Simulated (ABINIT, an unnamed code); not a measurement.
# Calcium (Fm-3m): electron-phonon coupling

Aim: phonons of metallic Calcium (Fm-3m) and how strongly they couple to the electrons.

Method: DFT PBE, scalar-relativistic, plane waves, PseudoDojo norm-conserving pseudopotentials, in ABINIT 10.8.3.

Most raw output is cut from this account.

**1. Starting point**

It takes space group Fm-3m (No. 225, cubic). Conventional cell: a = 5.588 Å, b = 5.588 Å, c = 5.588 Å, α = 90.00°, β = 90.00°, γ = 90.00°. Nearest to Ca lie 12 Ca at 3.95 Å.

**2. A probe with smearing**

A first run with smearing and empty bands tells whether the crystal has a gap, which decides between fixed occupations and smearing later on.

Contents of probe.abi:

```
# ground state
tolvrs 1.0d-08
prtden 1
prtwf 1

# basis, mesh and filling
ecut 28.0
ngkpt 6 6 6
nshiftk 1
shiftk 0.0 0.0 0.0
istwfk *1
occopt 7
tsmear 0.005
nband 11
nstep 100
diemac 9.0
prtebands 0
prtgsr 0

# cell and atoms
acell 3*1.0 Angstrom
rprim 
    0.0 2.7942 2.7942
    2.7942 0.0 2.7942
    2.7942 2.7942 0.0
ntypat 1
znucl 20
natom 1
typat 1
xred 
    0.0 0.0 0.0
pp_dirpath "./pseudo"
pseudos "Ca.upf"
```

Run with:

```console
$ OMP_NUM_THREADS=1 mpirun -n 4 abinit probe.abi > probe.log
```

Run time: 2.8 s. Hardware: 4 MPI ranks of Intel Xeon 6975P-C (Granite Rapids), shared host; 10 s of CPU time.

Read from the output:

| Quantity | Value |
| --- | --- |
| volume per atom | 43.63 Å³ |
| pressure | -0.9658 GPa |
| gap on the k-mesh | 0 eV |

No gap opens on this mesh, so smearing is kept; the printed pressure holds the stress of the finite basis too.

**3. Relaxation**

The harmonic expansion needs vanishing forces, and a free crystal bears no stress, so cell and atoms are brought to rest. Stress is more sensitive to the basis than forces are: the last 3 Ha under the cutoff are smoothed with ecutsm, and the cutoff is raised above that of the later runs.

Contents of relax.abi:

```
# relaxation
ionmov 2
optcell 2
dilatmx 1.08
ntime 40
tolmxf 1.0d-05
tolvrs 1.0d-14
prtwf 0
prtden 0
chksymtnons 0

# basis, mesh and filling
ecut 35.0
ecutsm 3.0
ngkpt 8 8 8
nshiftk 1
shiftk 0.0 0.0 0.0
istwfk *1
occopt 7
tsmear 0.01
nband 11
nstep 100
diemac 1000000.0
prtebands 0
prtgsr 0

# cell and atoms
acell 3*1.0 Angstrom
rprim 
    0.0 2.7942 2.7942
    2.7942 0.0 2.7942
    2.7942 2.7942 0.0
ntypat 1
znucl 20
natom 1
typat 1
xred 
    0.0 0.0 0.0
pp_dirpath "./pseudo"
pseudos "Ca.upf"
```

Run with:

```console
$ OMP_NUM_THREADS=1 mpirun -n 4 abinit relax.abi > relax.log
```

Wall time 28 s (4 MPI ranks).

Step by step:

```tsv
step	energy less that of the first step (eV)	largest force (eV/Å)	volume (Å³)
1	0.0000	0.0000	43.63
2	-0.0002	0.0000	43.56
3	-0.0024	0.0000	42.19
4	-0.0024	0.0000	42.23
```

```tsv
conventional cell, symmetrised	before	after	change
a (Å)	5.588	5.528	-1.1 %
b (Å)	5.588	5.528	-1.1 %
c (Å)	5.588	5.528	-1.1 %
volume (Å³/atom)	43.63	42.23	-3.2 %
```

The relaxed structure:

```xyz
1
Lattice="0.0000 2.7639 2.7639 2.7639 0.0000 2.7639 2.7639 2.7639 0.0000" Properties=species:S:1:pos:R:3 pbc="T T T"
Ca    0.0000    0.0000    0.0000
```

This step gave:

```
volume per atom : 42.23 Å³
pressure        : -4.19e-4 GPa
```

The volume changes by -3.2 % in this run and stands -3.2 % from the first cell.

**4. Self-consistent run for the response**

First-order wavefunctions inherit every error of the ground state, hence the very tight tolvrs. Smearing stays on, as the first look found no gap above 0.3 eV.

Contents of gs.abi:

```
# ground state
tolvrs 1.0d-16
prtden 1
prtwf 1

# basis, mesh and filling
ecut 28.0
ngkpt 8 8 8
nshiftk 1
shiftk 0.0 0.0 0.0
istwfk *1
occopt 7
tsmear 0.01
nband 11
nstep 100
diemac 1000000.0
prtebands 0
prtgsr 0

# cell and atoms
acell 3*1.0 Angstrom
rprim 
    0.0 2.76386458 2.76386458
    2.76386458 0.0 2.76386458
    2.76386458 2.76386458 0.0
ntypat 1
znucl 20
natom 1
typat 1
xred 
    0.0 0.0 0.0
pp_dirpath "./pseudo"
pseudos "Ca.upf"
```

Run with:

```console
$ OMP_NUM_THREADS=1 mpirun -n 4 abinit gs.abi > gs.log
```

Run time: 5.2 s. Hardware: 4 MPI ranks.

Numbers from this step:

* pressure: -0.3746 GPa

The cell stands at -0.37 GPa: the relaxation ran with a smoothed and higher cutoff, and the difference is a stress of the finite basis.

**5. Zone-centre response**

At q = 0 one unit cell holds all displacements. The response is solved for single atoms along the cell's directions, and symmetry skips those that follow from others. The crystal is treated as a metal, which screens a static field, so no field response is asked.

Contents of dfpt_gamma.abi:

```

# common to the responses
getwfk_filepath "gso_WFK"
kptopt 2
nqpt 1
qpt 0.0 0.0 0.0
asr 0
chneut 0

# displacements
rfphon 1
rfatpol 1 1
rfdir 1 1 1
tolvrs 1.0d-10
prtwf 0
prtpot 1

# basis, mesh and filling
ecut 28.0
ngkpt 8 8 8
nshiftk 1
shiftk 0.0 0.0 0.0
istwfk *1
occopt 7
tsmear 0.01
nband 11
nstep 100
diemac 1000000.0
prtebands 0
prtgsr 0

# cell and atoms
acell 3*1.0 Angstrom
rprim 
    0.0 2.76386458 2.76386458
    2.76386458 0.0 2.76386458
    2.76386458 2.76386458 0.0
ntypat 1
znucl 20
natom 1
typat 1
xred 
    0.0 0.0 0.0
pp_dirpath "./pseudo"
pseudos "Ca.upf"
```

Run with:

```console
$ OMP_NUM_THREADS=1 mpirun -n 4 abinit dfpt_gamma.abi > dfpt_gamma.log
```

Wall time 12 s (4 MPI ranks); 46 s of CPU time.

With one atom there are acoustic modes alone, which should vanish; they come out at 5.86 cm⁻¹ in size, the error that the sum rule removes later.

**6. Linear response on the mesh**

Linear response treats each wavevector of the 4×4×4 mesh in the unit cell; the first-order potentials are kept for the electron-phonon matrix elements.

Contents of dfpt_q.abi:

```
ndtset 7

# wavevectors
qpt1 0.25 0.0 0.0
qpt2 0.5 0.0 0.0
qpt3 0.25 0.25 0.0
qpt4 0.5 0.25 0.0
qpt5 -0.25 0.25 0.0
qpt6 0.5 0.5 0.0
qpt7 -0.25 0.5 0.25

# displacements
getwfk_filepath "gso_WFK"
getwfq_filepath "gso_WFK"
kptopt 3
nqpt 1
rfphon 1
rfatpol 1 1
rfdir 1 1 1
tolvrs 1.0d-10
prtwf 0
prtpot 1

# basis, mesh and filling
ecut 28.0
ngkpt 8 8 8
nshiftk 1
shiftk 0.0 0.0 0.0
istwfk *1
occopt 7
tsmear 0.01
nband 11
nstep 100
diemac 1000000.0
prtebands 0
prtgsr 0

# cell and atoms
acell 3*1.0 Angstrom
rprim 
    0.0 2.76386458 2.76386458
    2.76386458 0.0 2.76386458
    2.76386458 2.76386458 0.0
ntypat 1
znucl 20
natom 1
typat 1
xred 
    0.0 0.0 0.0
pp_dirpath "./pseudo"
pseudos "Ca.upf"
```

Run with:

```console
$ OMP_NUM_THREADS=1 mpirun -n 4 abinit dfpt_q.abi > dfpt_q.log
```

Wall time 13 min (4 MPI ranks); 52 min of CPU time.

Numbers from this step:

```
lowest mode on the q mesh (acoustic ones at the zone centre apart) : 53.1 cm⁻¹
```

Frequencies (cm⁻¹) before the sum rule at the irreducible wavevectors but Γ, which is solved apart; negative means imaginary. Frequencies by wavevector:

```tsv
q (fractions)	star	mode 1	mode 2	mode 3
0.25 0 0	8	53.1	53.1	114.8
0.5 0 0	4	76.45	76.45	152.6
0.25 0.25 0	6	90.06	90.06	110.5
0.5 0.25 0	24	105	115.7	151.6
-0.25 0.25 0	12	74.21	121.6	135.6
0.5 0.5 0	3	127.7	127.7	164.6
-0.25 0.5 0.25	6	107.7	147	147
```

**7. Interpolated phonon bands**

anaddb transforms the dynamical matrices to force constants and back along the path; points of the mesh come back as solved, but for the sum rule and, in polar crystals, the LO-TO term at Γ; the rest is interpolation.

Contents of anaddb.abi:

```
ddb_filepath "all_DDB"
output_file "anaddb.abo"
outdata_prefix "anaddb"
ifcflag 1
ngqpt 4 4 4
nqshft 1
q1shft 0.0 0.0 0.0
asr 1
chneut 0
dipdip 0
dipquad 0
quadquad 0
enunit 0
eivec 0
nph1l 62
qph1l 
    0.0 0.0 0.0 1.0
    0.05 0.0 0.05 1.0
    0.1 0.0 0.1 1.0
    0.15 0.0 0.15 1.0
    0.2 0.0 0.2 1.0
    0.25 0.0 0.25 1.0
    0.3 0.0 0.3 1.0
    0.35 0.0 0.35 1.0
    0.4 0.0 0.4 1.0
    0.45 0.0 0.45 1.0
    0.5 0.0 0.5 1.0
    0.5125 0.025 0.5125 1.0
    0.525 0.05 0.525 1.0
    0.5375 0.075 0.5375 1.0
    0.55 0.1 0.55 1.0
    0.5625 0.125 0.5625 1.0
    0.575 0.15 0.575 1.0
    0.5875 0.175 0.5875 1.0
    0.6 0.2 0.6 1.0
    0.6125 0.225 0.6125 1.0
    0.625 0.25 0.625 1.0
    0.375 0.375 0.75 1.0
    0.3375 0.3375 0.675 1.0
    0.3 0.3 0.6 1.0
    0.2625 0.2625 0.525 1.0
    0.225 0.225 0.45 1.0
    0.1875 0.1875 0.375 1.0
    0.15 0.15 0.3 1.0
    0.1125 0.1125 0.225 1.0
    0.075 0.075 0.15 1.0
    0.0375 0.0375 0.075 1.0
    0.0 0.0 0.0 1.0
    0.05 0.05 0.05 1.0
    0.1 0.1 0.1 1.0
    0.15 0.15 0.15 1.0
    0.2 0.2 0.2 1.0
    0.25 0.25 0.25 1.0
    0.3 0.3 0.3 1.0
    0.35 0.35 0.35 1.0
    0.4 0.4 0.4 1.0
    0.45 0.45 0.45 1.0
    0.5 0.5 0.5 1.0
    0.5 0.475 0.525 1.0
    0.5 0.45 0.55 1.0
    0.5 0.425 0.575 1.0
    0.5 0.4 0.6 1.0
    0.5 0.375 0.625 1.0
    0.5 0.35 0.65 1.0
    0.5 0.325 0.675 1.0
    0.5 0.3 0.7 1.0
    0.5 0.275 0.725 1.0
    0.5 0.25 0.75 1.0
    0.5 0.225 0.725 1.0
    0.5 0.2 0.7 1.0
    0.5 0.175 0.675 1.0
    0.5 0.15 0.65 1.0
    0.5 0.125 0.625 1.0
    0.5 0.1 0.6 1.0
    0.5 0.075 0.575 1.0
    0.5 0.05 0.55 1.0
    0.5 0.025 0.525 1.0
    0.5 0.0 0.5 1.0
```

Contents of mrgddb.in:

```
all_DDB
merged
8
dfpt_gammao_DDB
dfpt_qo_DS1_DDB
dfpt_qo_DS2_DDB
dfpt_qo_DS3_DDB
dfpt_qo_DS4_DDB
dfpt_qo_DS5_DDB
dfpt_qo_DS6_DDB
dfpt_qo_DS7_DDB
```

Run with:

```console
$ mrgddb < mrgddb.in > mrgddb.log
$ OMP_NUM_THREADS=1 anaddb anaddb.abi > anaddb.log
```

Elapsed: 0.63 s, on 1 thread.

Numbers from this step:

| Quantity | Value |
| --- | --- |
| lowest frequency on the path | 0 cm⁻¹ |

Anaddb. The phonon branches at the labelled points (cm⁻¹):

```tsv
point	branch 1	branch 2	branch 3
Γ	0	0	0
halfway	90	90	110
X	128	128	164
halfway	124	129	162
U	112	133	154
jump to K	112	133	154
halfway	52	97	121
Γ	0	0	0
halfway	53	53	115
L	76	76	152
halfway	93	118	151
W	108	147	147
halfway	118	133	160
X	128	128	164
```

All branches are real along the path.

**8. Density of states**

Sums over the zone need many more wavevectors than were solved, so the interpolation is sampled on a dense mesh.

Contents of anaddb.abi:

```
ddb_filepath "all_DDB"
output_file "anaddb.abo"
outdata_prefix "anaddb"
ifcflag 1
ngqpt 4 4 4
nqshft 1
q1shft 0.0 0.0 0.0
asr 1
chneut 0
dipdip 0
dipquad 0
quadquad 0
prtdos 2
ng2qpt 14 14 14
dosdeltae 4.5563e-06
ntemper 11
temperinc 100.0
tempermin 0.0
```

Run with:

```console
$ OMP_NUM_THREADS=1 anaddb anaddb.abi > anaddb.log
```

Wall time 0.65 s (1 thread).

This step gave:

- share of modes beyond 3i cm⁻¹ on the dense interpolated mesh: 0
- zero-point energy per atom: 20.7 meV
- heat capacity at 300 K: 24.32 J/(mol atoms K)
- vibrational entropy at 300 K: 42.10 J/(mol atoms K)

The phonon density of states has structure finer than the step of the table below, so its rows give means over 5 cm⁻¹, whole bins alone (the curve runs from -30 to 195 cm⁻¹). Peaks (cm⁻¹: height): 106.0: 0.0376, 150.0: 0.0805.

Tetrahedra. Table of phonon density of states by wavenumber; means over each step:

wavenumber (cm⁻¹), phonon density of states (1/cm⁻¹/cell) and a bar:
```
        0     0.0000 
        5     0.0000 
       10     0.0001 
       15     0.0003 
       20     0.0008 
       25     0.0014 #
       30     0.0022 #
       35     0.0032 #
       40     0.0039 ##
       45     0.0051 ##
       50     0.0061 ###
       55     0.0076 ####
       60     0.0096 #####
       65     0.0117 #####
       70     0.0147 #######
       75     0.0196 #########
       80     0.0253 ############
       85     0.0271 #############
       90     0.0292 ##############
       95     0.0310 ###############
      100     0.0335 ################
      105     0.0357 #################
      110     0.0322 ###############
      115     0.0288 #############
      120     0.0282 #############
      125     0.0293 ##############
      130     0.0330 ################
      135     0.0293 ##############
      140     0.0258 ############
      145     0.0345 ################
      150     0.0639 ##############################
      155     0.0186 #########
      160     0.0085 ####
      165     0.0006 
      170     0.0000
```

Harmonic thermodynamic functions per atom, summed over the density of states scaled to three modes an atom; melting is ignored. Thermodynamic functions:

```tsv
T (K)	F_vib (meV/atom)	S (J/mol-atom/K)	C_V (J/mol-atom/K)
0	20.7	0	0
50	19.83	5.756	11.65
100	13.84	17.02	20.06
200	-12.47	32.37	23.57
300	-51.37	42.1	24.32
400	-98.82	49.14	24.59
500	-152.7	54.64	24.72
600	-211.7	59.15	24.79
700	-275.1	62.98	24.83
800	-342.1	66.29	24.85
900	-412.4	69.22	24.87
1000	-485.5	71.84	24.89
```

At 300 K the heat capacity has reached 97 % of the Dulong-Petit value.

**9. Levels on a dense mesh**

The coupling is a sum over pairs of states at the Fermi level and needs a much denser mesh than the density does.

Contents of nscf.abi:

```
# bands on a dense mesh
iscf -2
getden_filepath "gso_DEN"
tolwfr 1.0d-16
nbdbuf 2
prtwf 1

# basis, mesh and filling
ecut 28.0
ngkpt 16 16 16
nshiftk 1
shiftk 0.0 0.0 0.0
istwfk *1
occopt 7
tsmear 0.01
nband 11
nstep 100
diemac 1000000.0
prtebands 0
prtgsr 0

# cell and atoms
acell 3*1.0 Angstrom
rprim 
    0.0 2.76386458 2.76386458
    2.76386458 0.0 2.76386458
    2.76386458 2.76386458 0.0
ntypat 1
znucl 20
natom 1
typat 1
xred 
    0.0 0.0 0.0
pp_dirpath "./pseudo"
pseudos "Ca.upf"
```

Run with:

```console
$ OMP_NUM_THREADS=1 mpirun -n 4 abinit nscf.abi > nscf.log
```

Run time: 19 s. Hardware: 4 MPI ranks.

**10. Electron-phonon sums**

The double-delta sum over the Fermi surface is done by tetrahedra, which need no width.

Contents of eph.abi:

```
# electron-phonon driver
optdriver 7
eph_task 1
getwfk_filepath "nscfo_WFK"
getddb_filepath "all_DDB"
getdvdb_filepath "all_DVDB"
ddb_ngqpt 4 4 4
eph_intmeth 2
eph_fsewin 0.15
symdynmat 0
dipdip 0
dipquad 0
quadquad 0
ph_ngqpt 12 12 12
ph_nqshift 1
ph_qshift 0.0 0.0 0.0
ph_intmeth 1
ph_smear 3.0 meV
ph_ndivsm 8
ph_nqpath 3
ph_qpath 
    0.0 0.0 0.0
    0.5 0.0 0.5
    0.625 0.25 0.625
prtphdos 0

# basis, mesh and filling
ecut 28.0
ngkpt 16 16 16
nshiftk 1
shiftk 0.0 0.0 0.0
istwfk *1
occopt 7
tsmear 0.01
nband 11
nstep 100
diemac 1000000.0
prtebands 0
prtgsr 0

# cell and atoms
acell 3*1.0 Angstrom
rprim 
    0.0 2.76386458 2.76386458
    2.76386458 0.0 2.76386458
    2.76386458 2.76386458 0.0
ntypat 1
znucl 20
natom 1
typat 1
xred 
    0.0 0.0 0.0
pp_dirpath "./pseudo"
pseudos "Ca.upf"
```

Run with:

```console
$ mrgdv merge all_DVDB dfpt_gammao_POT1 dfpt_qo_DS1_POT1 dfpt_qo_DS1_POT2 dfpt_qo_DS2_POT1 dfpt_qo_DS2_POT2 dfpt_qo_DS3_POT1 dfpt_qo_DS4_POT1 dfpt_qo_DS4_POT2 dfpt_qo_DS4_POT3 dfpt_qo_DS5_POT1 dfpt_qo_DS5_POT3 dfpt_qo_DS6_POT1 dfpt_qo_DS7_POT1 dfpt_qo_DS7_POT2
$ OMP_NUM_THREADS=1 mpirun -n 4 abinit eph.abi > eph.log
```

Run time: 32 s. Hardware: 4 MPI ranks.

Numbers from this step:

```yaml
electron_phonon_coupling_constant: 0.1594
density_of_states_at_the_fermi_level: 1.378 states/eV/cell
logarithmic_mean_frequency_weighted_by_the_coupling: 172.9 K
```

Couplings of single modes at the solved wavevectors; frequencies and widths converted from Hartree. Mode couplings:

```tsv
q (fractions)	mode	frequency (cm⁻¹)	lambda	linewidth (GHz)
0.25 0 0	1	52.8	0.0099	0.44
0.25 0 0	2	52.8	0.0099	0.44
0.25 0 0	3	114.6	0.0947	20.03
0.5 0 0	1	76.2	0.0068	0.64
0.5 0 0	2	76.2	0.0068	0.64
0.5 0 0	3	152.5	0.0991	37.08
0.25 0.25 0	1	89.9	0.0117	1.52
0.25 0.25 0	2	89.9	0.0117	1.52
0.25 0.25 0	3	110.4	0.2603	51.02
0.5 0.25 0	1	104.9	0.0156	2.76
0.5 0.25 0	2	115.6	0.0153	3.28
0.5 0.25 0	3	151.4	0.0751	27.72
-0.25 0.25 0	1	74	0.0774	6.82
-0.25 0.25 0	2	121.4	0.002	0.49
-0.25 0.25 0	3	135.4	0.2348	69.29
0.5 0.5 0	1	127.6	0.0039	1.03
0.5 0.5 0	2	127.6	0.0039	1.03
0.5 0.5 0	3	164.5	0.0557	24.26
-0.25 0.5 0.25	1	107.5	0.0795	14.8
-0.25 0.5 0.25	2	146.9	0.0128	4.44
-0.25 0.5 0.25	3	146.9	0.0128	4.44
```

ω_log is not in the output file: it is worked out here from the mode couplings with the weights of the stars. The run also writes an interpolated α²F; it is smeared by 3 meV, which distorts soft spectra, and is not used here.

λ sums to 0.16 on the q mesh, where the acoustic modes at Γ count as zero; the strongest single coupling, 0.26, is that of mode 3 at q = (0.25 0.25 0) (the Gaussian sums give totals of 0.11 and 0.10), a spike that the Gaussian sums don't show.

**11. Coupling on the Fermi surface**

The same sum with Gaussians of 0.14 eV shows how far λ hangs on the way of summing.

Changes to eph.abi since step 10:

```diff
@@ -7,3 +7,4 @@
 ddb_ngqpt 4 4 4
-eph_intmeth 2
+eph_intmeth 1
+eph_fsmear 0.005
 eph_fsewin 0.15
```

Run with:

```console
$ OMP_NUM_THREADS=1 mpirun -n 4 abinit eph.abi > eph.log
```

Wall time 92 s (4 MPI ranks).

This step gave:

```yaml
electron_phonon_coupling_constant: 0.1105
logarithmic_mean_frequency_weighted_by_the_coupling: 149.8 K
```

Couplings of single modes at the solved wavevectors; frequencies and widths converted from Hartree. Mode couplings:

```tsv
q (fractions)	mode	frequency (cm⁻¹)	lambda	linewidth (GHz)
0.25 0 0	1	52.8	0.0769	3.45
0.25 0 0	2	52.8	0.0769	3.45
0.25 0 0	3	114.6	0.0789	16.68
0.5 0 0	1	76.2	0.0112	1.05
0.5 0 0	2	76.2	0.0112	1.05
0.5 0 0	3	152.5	0.0615	23.01
0.25 0.25 0	1	89.9	0.0059	0.77
0.25 0.25 0	2	89.9	0.0059	0.77
0.25 0.25 0	3	110.4	0.0463	9.07
0.5 0.25 0	1	104.9	0.0129	2.28
0.5 0.25 0	2	115.6	0.0154	3.31
0.5 0.25 0	3	151.4	0.0434	16
-0.25 0.25 0	1	74	0.0622	5.48
-0.25 0.25 0	2	121.4	0.0028	0.67
-0.25 0.25 0	3	135.4	0.1371	40.45
0.5 0.5 0	1	127.6	0.0028	0.74
0.5 0.5 0	2	127.6	0.0028	0.74
0.5 0.5 0	3	164.5	0.0298	12.99
-0.25 0.5 0.25	1	107.5	0.0279	5.2
-0.25 0.5 0.25	2	146.9	0.0091	3.16
-0.25 0.5 0.25	3	146.9	0.0091	3.16
```

ω_log is not in the output file: it is worked out here from the mode couplings with the weights of the stars. The run also writes an interpolated α²F; it is smeared by 3 meV, which distorts soft spectra, and is not used here.

λ sums to 0.11 on the q mesh, where the acoustic modes at Γ count as zero, against 0.16 by tetrahedra; the strongest single coupling, 0.14, is that of mode 3 at q = (-0.25 0.25 0).

**12. Electron-phonon sums**

The same sum with Gaussians of 0.27 eV shows how far λ hangs on the way of summing.

Changes to eph.abi since step 11:

```diff
@@ -8,3 +8,3 @@
 eph_intmeth 1
-eph_fsmear 0.005
+eph_fsmear 0.01
 eph_fsewin 0.15
```

Run time: 90 s. Hardware: 4 MPI ranks; 6 min of CPU time.

Numbers from this step:

| Property | Result |
| --- | --- |
| electron-phonon coupling constant | 0.1021 |
| logarithmic mean frequency weighted by the coupling | 143.2 K |

(Part 1 of 2 ends here.)

[Host names and launcher messages were left out of these logs when they were recorded.]

[Logs are printed without paths, hosts, clocks, repeated set-up lines and the standing remarks that a program may print on its own settings, such as how far it seeks lower states.]

[Hosts, paths, dates, database ids (printed as entryN), source tags and the programs' standing remarks are cut or masked in the printed files.]
